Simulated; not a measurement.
## MgTl (Pm-3m): Grüneisen parameters

Wanted: mode Grüneisen parameters of MgTl (Pm-3m).

Calculated with an electronic-structure code; DFT PBEsol, scalar-relativistic, plane waves, PAW.

Report form: the programs' logs are mostly left out.

The database entry behind the starting cell differs from later determinations by our own check (0.1 to 0.3 % short, probably kX units), so it need not match the best structure at ambient conditions.

## 1. Starting point

Symmetry: Pm-3m, No. 221, cubic system. The conventional cell has a = 3.622 Å, b = 3.622 Å, c = 3.622 Å, α = 90.00°, β = 90.00°, γ = 90.00°. Nearest to Mg lie 8 Tl at 3.14 Å. Tl has 8 Mg at 3.14 Å nearest. Farther neighbours are not listed.

## 2. Phonons on a q mesh

The cell comes from relaxations at this level that are not shown. Stability and thermal properties need the whole zone. Linear response on a 4×4×4 q mesh gives force constants as far as a supercell of that size would.

Input file input.yaml:

```yaml
crystal:
  lattice:
    - [3.6224807745, 0.0, 0.0]
    - [0.0, 3.6224807745, 0.0]
    - [0.0, 0.0, 3.6224807745]
  atoms:
    - { symbol: Mg, position: [0.0, 0.0, 0.0] }
    - { symbol: Tl, position: [0.5, 0.5, 0.5] }
kpoints:
  mp_grid: { grid: [12, 12, 12] }
hamiltonian:
  xc: pbesol
scf:
  occupations: { method: methfessel_paxton, width: 0.15 }
output:
  eigenvalues: true
phonons:
  method: dfpt
  qmesh: [4, 4, 4]
  temperatures: { t_max: 1000, t_step: 50 }
  qpath:
    path:
      - [[0.0, 0.0, 0.0], [0.0, 0.5, 0.0], [0.5, 0.5, 0.0], [0.0, 0.0, 0.0], [0.5, 0.5, 0.5], [0.0, 0.5, 0.0]]
      - [[0.5, 0.5, 0.5], [0.5, 0.5, 0.0]]
    npoints: 10
```

Command:

```sh
> dft run input.yaml --threads 4 --pin off --max-ram 7168MiB --backend cpu --events-out ev --progress --plain --runs-dir out
```

Wall time 12 min (4 threads of Arm Neoverse N1, shared host); peak memory 1.9 GiB.

This step gave:

```
volume per atom                                            : 23.77 Å³
gap on the k-mesh                                          : 0 eV
sum-rule residual before enforcement                       : 3.19e-5 eV/Å²
lowest frequency on the path                               : 0 cm⁻¹
point group                                                : m-3m
highest frequency on the path or at a solved wavevector    : 175.7 cm⁻¹
mean frequency                                             : 99.2 cm⁻¹
Debye temperature (second moment)                          : 211 K
logarithmic mean frequency                                 : 81.5 cm⁻¹
highest optical mode at the zone centre (no LO-TO term)    : 148.9 cm⁻¹
lowest optical zone-centre mode                            : 148.9 cm⁻¹
lowest mode on the q mesh (acoustic modes at Γ apart)      : 22.45 cm⁻¹
zero-point energy per atom                                 : 18.44 meV
heat capacity at 300 K                                     : 24.34 J/(mol atoms K)
vibrational entropy at 300 K                               : 48.68 J/(mol atoms K)
edges of the widest gap between branches, on path and mesh : 72.7, 129.3 cm⁻¹
```

Frequencies (cm⁻¹) solved at each irreducible wavevector; negative means imaginary. Frequencies by wavevector, by row:

| q in reciprocal lattice units | star | mode 1 | mode 2 | mode 3 | mode 4 | mode 5 | mode 6 |
| --- | --- | --- | --- | --- | --- | --- | --- |
| 0 0 0 | 1 | 0 | 0 | 0 | 148.9 | 148.9 | 148.9 |
| 0 0 0.25 | 6 | 27.2 | 27.2 | 51.6 | 140.2 | 140.2 | 155.9 |
| 0 0 -0.5 | 3 | 45.7 | 45.7 | 72.7 | 129.3 | 129.3 | 171.7 |
| 0 0.25 0.25 | 12 | 22.4 | 40.6 | 60.4 | 138 | 143.3 | 161.2 |
| 0 0.25 -0.5 | 12 | 44.6 | 49.7 | 50.6 | 135.1 | 159 | 169 |
| 0 -0.5 -0.5 | 3 | 30.4 | 30.4 | 53 | 138.9 | 175.7 | 175.7 |
| 0.25 0.25 0.25 | 8 | 40.8 | 40.8 | 55 | 153.8 | 153.8 | 157.7 |
| 0.25 0.25 -0.5 | 12 | 40.1 | 48.8 | 60 | 139.7 | 162.1 | 165.7 |
| 0.25 -0.5 -0.5 | 6 | 48 | 48 | 61.6 | 144.4 | 166.6 | 166.6 |
| -0.5 -0.5 -0.5 | 1 | 62.1 | 62.1 | 62.1 | 147.5 | 147.5 | 147.5 |

Symmetry leaves 10 wavevectors to solve. The lowest mode among them, the acoustic zeros apart, lies at q = (0, 0.25, 0.25) and is real, 22.4 cm⁻¹.

## 3. Relaxing at another volume, volume ratio 0.97

The volume is scaled by 0.97 and held; symmetry leaves nothing to relax, so this is a single point. The modes can then be followed against volume.

input.yaml, the sections that differ from step 2:

```yaml
crystal:
  lattice:
    - [3.5858875577, 0.0, 0.0]
    - [0.0, 3.5858875577, 0.0]
    - [0.0, 0.0, 3.5858875577]
  atoms:
    - { symbol: Mg, position: [0.0, 0.0, 0.0] }
    - { symbol: Tl, position: [0.5, 0.5, 0.5] }
output:
  forces: true
  stress: true
  eigenvalues: true
# kpoints, hamiltonian, scf: as in step 2
# phonons: removed
```

Elapsed: 2.4 s, on 4 threads; peak memory 0.34 GiB.

Numbers from this step:

```
pressure        : 1.305 GPa
volume per atom : 23.05 Å³
```

The run ends at a pressure of 1.30 GPa.

## 4. Phonons at the other volume, volume ratio 0.97

The phonons are repeated at this volume on the same k and q meshes.

input.yaml, the sections that differ from step 3:

```yaml
output:
  eigenvalues: true
phonons:
  method: dfpt
  qmesh: [4, 4, 4]
  temperatures: { t_max: 1000, t_step: 50 }
  qpath:
    path:
      - [[0.0, 0.0, 0.0], [0.0, 0.5, 0.0], [0.5, 0.5, 0.0], [0.0, 0.0, 0.0], [0.5, 0.5, 0.5], [0.0, 0.5, 0.0]]
      - [[0.5, 0.5, 0.5], [0.5, 0.5, 0.0]]
    npoints: 10
# crystal, kpoints, hamiltonian, scf: as in step 3
```

The job ended after 7.3 min (4 threads; peak memory 1.9 GiB).

This step gave:

```yaml
sum_rule_residual_before_enforcement: 1.73e-5 eV/Å²
highest_frequency_on_the_path_or_at_a_solved_wavevector: 187.4 cm⁻¹
mean_frequency: 105.4 cm⁻¹
debye_temperature_second_moment: 224 K
logarithmic_mean_frequency: 86.3 cm⁻¹
highest_optical_mode_at_the_zone_centre_no_lo_to_term: 157.8 cm⁻¹
lowest_optical_zone_centre_mode: 157.8 cm⁻¹
lowest_mode_on_the_q_mesh_acoustic_modes_at_gamma_apart: 23.22 cm⁻¹
zero_point_energy_per_atom: 19.59 meV
heat_capacity_at_300_k: 24.27 J/(mol atoms K)
vibrational_entropy_at_300_k: 47.29 J/(mol atoms K)
edges_of_the_widest_gap_between_branches_on_path_and_mesh: 77.7, 138.4 cm⁻¹
```

Frequencies (cm⁻¹) solved at each irreducible wavevector; negative means imaginary. Frequencies by wavevector, by row:

| q in reciprocal lattice units | star | mode 1 | mode 2 | mode 3 | mode 4 | mode 5 | mode 6 |
| --- | --- | --- | --- | --- | --- | --- | --- |
| 0 0 0 | 1 | 0 | 0 | 0 | 157.8 | 157.8 | 157.8 |
| 0 0 0.25 | 6 | 29.1 | 29.1 | 54.2 | 148.8 | 148.8 | 165.5 |
| 0 0 -0.5 | 3 | 49.1 | 49.1 | 77.7 | 138.4 | 138.4 | 185.4 |
| 0 0.25 0.25 | 12 | 23.2 | 42.5 | 63.6 | 146.4 | 153.4 | 171.3 |
| 0 0.25 -0.5 | 12 | 46.8 | 52.6 | 53.2 | 143.5 | 169 | 180.7 |
| 0 -0.5 -0.5 | 3 | 33.2 | 33.2 | 55.5 | 147.2 | 187.4 | 187.4 |
| 0.25 0.25 0.25 | 8 | 43.5 | 43.5 | 58 | 163.5 | 163.5 | 168 |
| 0.25 0.25 -0.5 | 12 | 42.2 | 51.3 | 63.1 | 149 | 172.1 | 177.2 |
| 0.25 -0.5 -0.5 | 6 | 50.4 | 50.4 | 64.6 | 153.5 | 176.8 | 176.8 |
| -0.5 -0.5 -0.5 | 1 | 66.6 | 66.6 | 66.6 | 158.8 | 158.8 | 158.8 |

The highest optical mode at the zone centre (no LO-TO term) is 157.8 cm⁻¹, +8.8 cm⁻¹ against the base run.

## 5. Relaxing at another volume, volume ratio 1.03

The volume is scaled by 1.03 and held; symmetry leaves nothing to relax, so this is a single point. The modes can then be followed against volume.

input.yaml, the sections that differ from step 4:

```yaml
crystal:
  lattice:
    - [3.6583492535, 0.0, 0.0]
    - [0.0, 3.6583492535, 0.0]
    - [0.0, 0.0, 3.6583492535]
  atoms:
    - { symbol: Mg, position: [0.0, 0.0, 0.0] }
    - { symbol: Tl, position: [0.5, 0.5, 0.5] }
output:
  forces: true
  stress: true
  eigenvalues: true
  write_density: true
  write_potential: true
  elf: true
  volumetric_format: npy
# kpoints, hamiltonian, scf: as in step 4
# phonons: removed
```

It took 2.6 s on 4 threads; peak memory 0.36 GiB; 8.2 s of CPU time.

Numbers from this step:

- pressure: -1.080 GPa
- volume per atom: 24.48 Å³

The run ends at a pressure of -1.08 GPa.

## 6. Phonons at the other volume, volume ratio 1.03

input.yaml, the sections that differ from step 5:

```yaml
output:
  eigenvalues: true
phonons:
  method: dfpt
  qmesh: [4, 4, 4]
  temperatures: { t_max: 1000, t_step: 50 }
  qpath:
    path:
      - [[0.0, 0.0, 0.0], [0.0, 0.5, 0.0], [0.5, 0.5, 0.0], [0.0, 0.0, 0.0], [0.5, 0.5, 0.5], [0.0, 0.5, 0.0]]
      - [[0.5, 0.5, 0.5], [0.5, 0.5, 0.0]]
    npoints: 10
# crystal, kpoints, hamiltonian, scf: as in step 5
```

Run time: 9.1 min. Hardware: 4 threads; peak memory 1.9 GiB.

Numbers from this step:

```
sum-rule residual before enforcement                       : 3.15e-5 eV/Å²
highest frequency on the path or at a solved wavevector    : 164.6 cm⁻¹
mean frequency                                             : 93.3 cm⁻¹
Debye temperature (second moment)                          : 198 K
logarithmic mean frequency                                 : 76.9 cm⁻¹
highest optical mode at the zone centre (no LO-TO term)    : 140.6 cm⁻¹
lowest optical zone-centre mode                            : 140.6 cm⁻¹
lowest mode on the q mesh (acoustic modes at Γ apart)      : 21.68 cm⁻¹
zero-point energy per atom                                 : 17.35 meV
heat capacity at 300 K                                     : 24.41 J/(mol atoms K)
vibrational entropy at 300 K                               : 50.11 J/(mol atoms K)
edges of the widest gap between branches, on path and mesh : 68.3, 120.8 cm⁻¹
```

Frequencies (cm⁻¹) solved at each irreducible wavevector; negative means imaginary. Frequencies by wavevector, by row:

| q in reciprocal lattice units | star | mode 1 | mode 2 | mode 3 | mode 4 | mode 5 | mode 6 |
| --- | --- | --- | --- | --- | --- | --- | --- |
| 0 0 0 | 1 | 0 | 0 | 0 | 140.6 | 140.6 | 140.6 |
| 0 0 0.25 | 6 | 25.2 | 25.2 | 49 | 132 | 132 | 146.7 |
| 0 0 -0.5 | 3 | 42.4 | 42.4 | 68.3 | 120.8 | 120.8 | 159.4 |
| 0 0.25 0.25 | 12 | 21.7 | 38.7 | 57.5 | 130.2 | 133.7 | 151.8 |
| 0 0.25 -0.5 | 12 | 42.5 | 47 | 48.2 | 127.2 | 149.6 | 158 |
| 0 -0.5 -0.5 | 3 | 28 | 28 | 50.6 | 131.1 | 164.6 | 164.6 |
| 0.25 0.25 0.25 | 8 | 38.1 | 38.1 | 52.2 | 144.6 | 144.6 | 147.7 |
| 0.25 0.25 -0.5 | 12 | 38 | 46.5 | 56.9 | 130.8 | 152.5 | 155 |
| 0.25 -0.5 -0.5 | 6 | 45.5 | 45.5 | 58.7 | 135.8 | 157 | 157 |
| -0.5 -0.5 -0.5 | 1 | 57.9 | 57.9 | 57.9 | 137.1 | 137.1 | 137.1 |

The highest optical mode at the zone centre (no LO-TO term) is 140.6 cm⁻¹, -8.3 cm⁻¹ against the base run.

## 7. Grüneisen parameters

The Grüneisen parameter of a mode is minus the logarithmic change of its frequency with volume, −d ln ω / d ln V; weighted by heat capacity it gives the expansion.

This step gave:

| Quantity | Value |
| --- | --- |
| bulk modulus | 39.7 GPa |

Phonon branches along the path, in cm⁻¹:

| point | branch 1 | branch 2 | branch 3 | branch 4 | branch 5 | branch 6 |
| --- | --- | --- | --- | --- | --- | --- |
| Γ | 0 | 0 | 0 | 149 | 149 | 149 |
| halfway | 27 | 27 | 52 | 140 | 140 | 156 |
| X | 46 | 46 | 73 | 129 | 129 | 172 |
| halfway | 45 | 50 | 51 | 135 | 159 | 169 |
| M | 30 | 30 | 53 | 139 | 176 | 176 |
| halfway | 22 | 41 | 60 | 138 | 143 | 161 |
| Γ | 0 | 0 | 0 | 149 | 149 | 149 |
| halfway | 41 | 41 | 55 | 154 | 154 | 158 |
| R | 62 | 62 | 62 | 148 | 148 | 148 |
| halfway | 40 | 49 | 60 | 140 | 162 | 166 |
| X | 46 | 46 | 73 | 129 | 129 | 172 |
| jump to R | 62 | 62 | 62 | 148 | 148 | 148 |
| halfway | 48 | 48 | 62 | 144 | 167 | 167 |
| M | 30 | 30 | 53 | 139 | 176 | 176 |

The same for volume x 0.97:

| point | branch 1 | branch 2 | branch 3 | branch 4 | branch 5 | branch 6 |
| --- | --- | --- | --- | --- | --- | --- |
| Γ | 0 | 0 | 0 | 158 | 158 | 158 |
| X | 49 | 49 | 78 | 138 | 138 | 185 |
| M | 33 | 33 | 56 | 147 | 187 | 187 |
| Γ | 0 | 0 | 0 | 158 | 158 | 158 |
| R | 67 | 67 | 67 | 159 | 159 | 159 |
| X | 49 | 49 | 78 | 138 | 138 | 185 |
| R | 67 | 67 | 67 | 159 | 159 | 159 |
| M | 33 | 33 | 56 | 147 | 187 | 187 |

The same for volume x 1.03:

| point | branch 1 | branch 2 | branch 3 | branch 4 | branch 5 | branch 6 |
| --- | --- | --- | --- | --- | --- | --- |
| Γ | 0 | 0 | 0 | 141 | 141 | 141 |
| X | 42 | 42 | 68 | 121 | 121 | 159 |
| M | 28 | 28 | 51 | 131 | 165 | 165 |
| Γ | 0 | 0 | 0 | 141 | 141 | 141 |
| R | 58 | 58 | 58 | 137 | 137 | 137 |
| X | 42 | 42 | 68 | 121 | 121 | 159 |
| R | 58 | 58 | 58 | 137 | 137 | 137 |
| M | 28 | 28 | 51 | 131 | 165 | 165 |

Mode Grueneisen parameter -dln(w)/dln(V), modes matched by rank; at Γ the acoustic branches take the value of a neighbouring point of the path. Mode grüneisen parameters along the path, in :

| point | branch 1 | branch 2 | branch 3 | branch 4 | branch 5 | branch 6 |
| --- | --- | --- | --- | --- | --- | --- |
| Γ | 2.12 | 2.12 | 1.06 | 1.92 | 1.92 | 1.92 |
| halfway | 2.40 | 2.40 | 1.65 | 2.00 | 2.00 | 2.01 |
| X | 2.44 | 2.44 | 2.15 | 2.27 | 2.27 | 2.52 |
| halfway | 1.65 | 1.88 | 1.64 | 2.01 | 2.03 | 2.24 |
| M | 2.84 | 2.84 | 1.54 | 1.93 | 2.16 | 2.16 |
| halfway | 1.11 | 1.60 | 1.68 | 1.95 | 2.29 | 2.01 |
| Γ | -2.48 | 1.83 | 1.57 | 1.92 | 1.92 | 1.92 |
| halfway | 2.21 | 2.21 | 1.76 | 2.05 | 2.05 | 2.15 |
| R | 2.33 | 2.33 | 2.33 | 2.45 | 2.45 | 2.45 |
| halfway | 1.79 | 1.64 | 1.72 | 2.17 | 2.01 | 2.23 |
| X | 2.44 | 2.44 | 2.15 | 2.27 | 2.27 | 2.52 |
| jump to R | 2.33 | 2.33 | 2.33 | 2.45 | 2.45 | 2.45 |
| halfway | 1.70 | 1.70 | 1.60 | 2.04 | 1.98 | 1.98 |
| M | 2.84 | 2.84 | 1.54 | 1.93 | 2.16 | 2.16 |

(dS/dlnV)/C_V. The thermodynamic Grueneisen parameter by temperature:

| temperature (K) | thermodynamic Grueneisen parameter |
| --- | --- |
| 50 | 1.84 |
| 100 | 1.91 |
| 150 | 1.92 |
| 200 | 1.93 |
| 250 | 1.93 |
| 300 | 1.93 |
| 350 | 1.93 |
| 400 | 1.93 |
| 450 | 1.94 |
| 500 | 1.94 |
| 550 | 1.94 |
| 600 | 1.94 |
| 650 | 1.94 |
| 700 | 1.94 |
| 750 | 1.94 |
| 800 | 1.94 |
| 850 | 1.94 |
| 900 | 1.94 |
| 950 | 1.94 |
| 1000 | 1.94 |

Gamma C_V/(B V) at the static volume. Volume expansion against temperature:

| temperature (K) | volume expansion (1e-6/K) |
| --- | --- |
| 50 | 45.0 |
| 100 | 68.7 |
| 150 | 76.9 |
| 200 | 80.2 |
| 250 | 81.9 |
| 300 | 82.8 |
| 350 | 83.4 |
| 400 | 83.7 |
| 450 | 84.0 |
| 500 | 84.2 |
| 550 | 84.3 |
| 600 | 84.4 |
| 650 | 84.5 |
| 700 | 84.6 |
| 750 | 84.7 |
| 800 | 84.7 |
| 850 | 84.7 |
| 900 | 84.7 |
| 950 | 84.8 |
| 1000 | 84.8 |

## 8. Outcome

```json
{
  "bulk modulus": "39.7 GPa",
  "thermodynamic Grüneisen parameter at 300 K": "1.933",
  "volume expansion at 300 K, estimated": "82.8 × 10⁻⁶ K⁻¹"
}
```

In words: By this estimate the volume grows by 82.8 × 10⁻⁶ per kelvin at 300 K. The highest optical mode at Γ goes from 158 to 141 cm⁻¹ as the cell grows, a Grüneisen parameter of 1.92. Mode parameters on the path run from -2.5 to 2.8, with a median of 2.0. Modes with negative values stiffen as the cell grows and pull against the expansion. Branches are matched by rank, so values near crossings are rough. The expansion is the Grüneisen estimate at the static volume, with the static bulk modulus. With no gap, or one that is small against the smearing, the frequencies hang on the k mesh and the smearing, most of all near Kohn anomalies. The phonon runs are without spin polarisation, although the cell has an odd electron count. Spin-orbit coupling is left out, which can matter for the heavy elements here. A phonon run warned that its eigensolver left some bands unconverged in a pass.

[Logs are printed without paths, hosts, clocks, repeated set-up lines and the standing remarks that a program may print on its own settings, such as how far it seeks lower states.]

[Hosts, paths, dates, database ids (printed as entryN), source tags and the programs' standing remarks are cut or masked in the printed files.]
